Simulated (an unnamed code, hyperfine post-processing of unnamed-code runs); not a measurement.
# Hyperfine shifts in RbFeF4 from spin-polarised DFT, part 2 of 2

How far does Fe shift the 19F and 87Rb resonances of RbFeF4 at 320 K?

DFT, r2SCAN, plane-wave PAW, default files, collinear spin, scalar-relativistic.

So far. Step 2 (All moments parallel): Spin density in the ac plane at fractional y = 0.500, with atoms of Fe and F within 0.2 Å of it.

In doubt: where a d or f shell is part filled, a hybrid can land on a higher state (unnamed code), so the values of those runs are not to be relied on.

### Step 3. One ion reversed at a time

Above the ordering point the moments are not free: their couplings set the Weiss constant, which scales every shift. Reversing one ion measures these couplings, and shows at once how much of each shift that ion sends.

input.yaml reads:

```yaml
crystal:
  lattice:
    - [7.78812956, 0.0, 0.0]
    - [0.0, 3.89406478, 0.0]
    - [0.0, 0.0, 6.37808434]
  atoms:
    - { symbol: Rb, position: [0.0, 0.0, 0.0] }
    - { symbol: Rb, position: [0.5, 0.0, 0.0] }
    - { symbol: Fe, position: [0.25, 0.5, 0.5], spin: -4.0 }
    - { symbol: Fe, position: [0.75, 0.5, 0.5], spin: 4.0 }
    - { symbol: F, position: [0.0, 0.5, 0.5] }
    - { symbol: F, position: [0.5, 0.5, 0.5] }
    - { symbol: F, position: [0.25, 0.0, 0.5] }
    - { symbol: F, position: [0.75, 0.0, 0.5] }
    - { symbol: F, position: [0.25, 0.5, 0.2043385039] }
    - { symbol: F, position: [0.75, 0.5, 0.2043385039] }
    - { symbol: F, position: [0.25, 0.5, 0.7956614961] }
    - { symbol: F, position: [0.75, 0.5, 0.7956614961] }
magnetization:
  spin_polarized: true
kpoints:
  mp_grid: { grid: [3, 6, 4] }
scf:
  lower_state_search: "off"
  occupations: { method: fermi_dirac, width: 0.02 }
hamiltonian:
  xc: r2scan
output:
  efg: { contact_densities: true, quadrupole_moments_barn: { Rb: 0.1335 } }
  forces: false
```

Command:

```bash
> dft run input.yaml --threads 4 --pin off --max-ram 8192MiB --backend cpu --events-out ev --progress --plain --runs-dir out
```

The program printed:

```text
[a pick of lines, long numbers rounded; other set-up, energy and force rows are left out]
[...]
atom   1  Rb V_zz =    +1.734068   η = 0.0004   by run symmetry: allowed   C_q = +5.5976 MHz
[...]
atom   2  Rb V_zz =    +1.734068   η = 0.0004   by run symmetry: allowed   C_q = +5.5976 MHz
[...]
atom   3  Fe V_zz =    -6.701702   η = 0.0082   by run symmetry: allowed
[...]
atom   4  Fe V_zz =    -6.701702   η = 0.0082   by run symmetry: allowed
[...]
atom   5  F  V_zz =   +11.382790   η = 0.0913   by run symmetry: allowed
[...]
atom   6  F  V_zz =   +11.382790   η = 0.0913   by run symmetry: allowed
[...]
atom   7  F  V_zz =   +10.302288   η = 0.0886   by run symmetry: allowed
[...]
atom   8  F  V_zz =   +10.302288   η = 0.0886   by run symmetry: allowed
[...]
atom   9  F  V_zz =    +4.844326   η = 0.0112   by run symmetry: allowed
[...]
atom  10  F  V_zz =    +4.844326   η = 0.0112   by run symmetry: allowed
[...]
atom  11  F  V_zz =    +4.844326   η = 0.0112   by run symmetry: allowed
[...]
atom  12  F  V_zz =    +4.844326   η = 0.0112   by run symmetry: allowed
[...]
```

It took 24 s on 4 threads of Arm Neoverse V1, shared host; peak memory 1.3 GiB; 94 s of CPU time.

The parallel state has -22015.9750 eV at zero smearing. Each flip reverses one ion with all its periodic images. It gives an energy and, by half the change of the contact field, the share of that set of ions in each shift at 320 K (ppm; atoms of one site can get unlike shares):

```
atom reversed  energy (eV)  change (meV)                 F(1)         F(2)   Rb
          Fe3  -22016.1318        -156.8  579 / 29200 / 57900  461 / 22200  668
```

In mean-field theory Θ = ΔE (S + 1) / (6 S k_B): Θ = -425 K. Couplings between an ion and its own images are missing, and in this cell images lie no farther than 1.2 times the shortest distance between magnetic ions, so couplings that may matter are lost and this Θ is not relied on. Θ = 0 is used for the shifts.

### Step 4. Other levels of theory

Spin transfer to the ligands hangs on how far the functional delocalises the open shell, so other levels show how much the fields depend on it.

Contact fields (T) with all moments parallel; times on 4 threads of Arm Neoverse V1, shared host. B3LYP ran on a 2×4×3 mesh, against 3×6×4 for the first row. Each level takes the cutoff that its files ask for.

```
              level  moment (μB)     time  F(1)  F(2)     Rb
             r2SCAN        10.00     47 s  11.9  4.63  0.273
PBEsol (gap closed)         9.88     17 s  10.9  3.54  0.548
  PBEsol +U Fe 3 eV        10.00     17 s  10.1  3.30  0.468
   B3LYP (in doubt)        10.00  1.7 min  11.2  4.23  0.169
```

### Step 5. From fields to shifts

The shift is δ = B · g μB (S + 1) / (3 k_B (T − Θ)) with g = 2; at 320 K and Θ = 0 K one tesla gives 4898 ppm. The anisotropy is a sum over point dipoles on the Fe ions, scaled alike; on atoms bound to Fe, spin in their own p shell adds an anisotropy that this leaves out.

```
site  nucleus  δ_iso (ppm)  with the calculated Θ  reduced anisotropy (ppm)  asymmetry
F(1)      19F        58400                  25100                     12100       0.16
F(2)      19F        22700                   9750                      6740       0.00
  Rb     87Rb         1340                    575                      1380       0.00
```

The reduced anisotropy is δ_zz − δ_iso, with zz the principal value farthest from δ_iso. The Weiss constant adds its own doubt: exchange couplings from semilocal functionals can miss even their sign, and a Θ lower by 100 K would lower every shift by 24 %.

87Rb MAS at 7.05 T (98.6 MHz), 60 kHz, 320 K; contact and dipolar shift alone, no orbital or quadrupolar part; lines under 1.5 % of the strongest are left out. Lines of the NMR spectrum (strongest = 100):

```
position (ppm)      label  intensity
         119.6      Rb -2        5.8
         728.3      Rb -1         58
        1337.0  Rb centre        100
        1945.7      Rb +1         28
        2554.4      Rb +2         17
        3163.1      Rb +3        2.5
```

### Step 6. A run that failed

One trial run was spoilt on purpose (no occupation method).

Edit input.yaml of step 3 so:

```diff
@@ -8,4 +8,4 @@
     - { symbol: Rb, position: [0.5, 0.0, 0.0] }
-    - { symbol: Fe, position: [0.25, 0.5, 0.5], spin: -4.0 }
-    - { symbol: Fe, position: [0.75, 0.5, 0.5], spin: 4.0 }
+    - { symbol: Fe, position: [0.25, 0.5, 0.5], spin: 5.0 }
+    - { symbol: Fe, position: [0.75, 0.5, 0.5], spin: 5.0 }
     - { symbol: F, position: [0.0, 0.5, 0.5] }
@@ -24,3 +24,3 @@
   lower_state_search: "off"
-  occupations: { method: fermi_dirac, width: 0.02 }
+  max_iter: 60
 hamiltonian:
@@ -29,2 +29,2 @@
   efg: { contact_densities: true, quadrupole_moments_barn: { Rb: 0.1335 } }
-  forces: false
+  forces: true
```

The program printed:

```text
Error: YAML parse error: `scf.occupations.method` is required: fixed only where the cell keeps a band gap throughout the run, explicit beside scf.occupations.values (under evaluate: without them), else a smearing such as fermi_dirac (scf.occupations.width is optional; its entry in the input reference gives the default)
```

The job ended after 0.02 s (4 threads; peak memory 0.016 GiB).

The program refused it. It gives no fields.

### Step 7. Outcome

```json
{
  "spin of Fe": "2.50",
  "Weiss constant, mean field (rough, not used)": "-425 K",
  "19F contact shift at 320 K, Θ = 0 K": "58400, 22700 ppm",
  "87Rb contact shift at 320 K, Θ = 0 K": "1340 ppm"
}
```

At 320 K the Fe moments shift 19F on F(1) by 58400 ppm, 19F on F(2) by 22700 ppm and 87Rb on Rb by 1340 ppm, scaled with a pure Curie law. No measured Weiss constant is at hand, and the one from single flips is too rough to scale with, so the shifts are given for a pure Curie law; the couplings found are strong, so their size is uncertain by a factor of two or more. The flip reverses only 2 of the 4 nearest couplings; if all are alike and farther ones are small, Θ would be near -849 K, and at 320 K every shift would be 0.27 times the value at Θ = 0. The calculated Θ of -425 K would multiply them by 0.43. Over the levels shown that keep the moment and carry no mark, the field at F(1) runs from 10.1 T (PBEsol +U Fe 3 eV) to 11.9 T (r2SCAN). Some levels end with another total moment, so their fields belong to another state. 1 further run of this session (trial settings, or flips that did not finish) is not shown. All this holds only well above the ordering temperature and the strongest exchange, neither of which is computed. The orbital (chemical) shift and the pseudocontact shift from g anisotropy are not included. Couplings this strong may order the moments above this temperature, where no paramagnetic shift is seen. For anions bound to the magnetic ion the point-dipole anisotropy lacks the spin in their own p orbitals, and their lines are broad and relax fast. On F(1) and F(2) total and valence fields differ by over a quarter of the total (by up to 0.56 times the total); that core part hangs on the functional and on the program's treatment of the cores, and where it exceeds the total neither size nor sign of the shift is settled. The dipole sum is for a spherical crystallite; bulk susceptibility, which broadens real lines, and quadrupolar couplings are left out.

[Logs are printed without paths, hosts, clocks, repeated set-up lines and the standing remarks that a program may print on its own settings, such as how far it seeks lower states.]

[Hosts, paths, dates, database ids (printed as entryN), source tags and the programs' standing remarks are cut or masked in the printed files.]
